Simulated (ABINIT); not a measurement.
An input for ABINIT 10.8.3 (BN (R3m)):

```
acell 3*1.0 Angstrom
rprim 
  1.251121783212 0.722335498301 3.372934403305
  -1.251121783212 0.722335498301 3.372934403305
  -0.000000000000 -1.444670996678 3.372934403289
ntypat 2
znucl 5 7
natom 2
typat 1 2
xred 
  0.999671200000 0.999671200000 0.999671200000
  0.332761800000 0.332761800000 0.332761800000
pp_dirpath "pseudos"
pseudos "B.upf, N.upf"
ecut 36
ngkpt 6 6 6
nshiftk 1
shiftk 0 0 0
kptopt 1
chksymbreak 0
irdden 1
istwfk *1
nband 41
prtvol 0
optdriver 6
gwr_task "HDIAGO"
paral_kgb 0
occopt 1
indata_prefix "in"
outdata_prefix "out"
tmpdata_prefix "tmp"
```

```sh
OMP_NUM_THREADS=1 mpirun -n 4 abinit run.abi > log
```

Q: How long will it take on 4 MPI ranks of Arm Neoverse V2, shared host, and how much memory?

It took 18 s; on shared hardware allow 9.1 s to 36 s. Peak host memory was 0.62 GiB.

[Paths, hosts, dates, memory and timing lines, banners, echoed tables and standing remarks are left out of the program output.]

[Logs are printed without paths, hosts, clocks, repeated set-up lines and the standing remarks that a program may print on its own settings, such as how far it seeks lower states.]

[Runs of the session that timed out or met a known fault of the program may be left out.]

[Hosts, paths, dates, database ids (printed as entryN), source tags and the programs' standing remarks are cut or masked in the printed files.]

[G0W0 gaps are taken among the corrected bands and points alone; a level outside them can change the order at an edge.]

[Where the unnamed code stands beside ABINIT at settings called matched, ABINIT's density can come from a denser mesh and the files from another edition; pairs whose starting gaps differed by over 0.03 eV were left out, so agreement reads better than it is.]
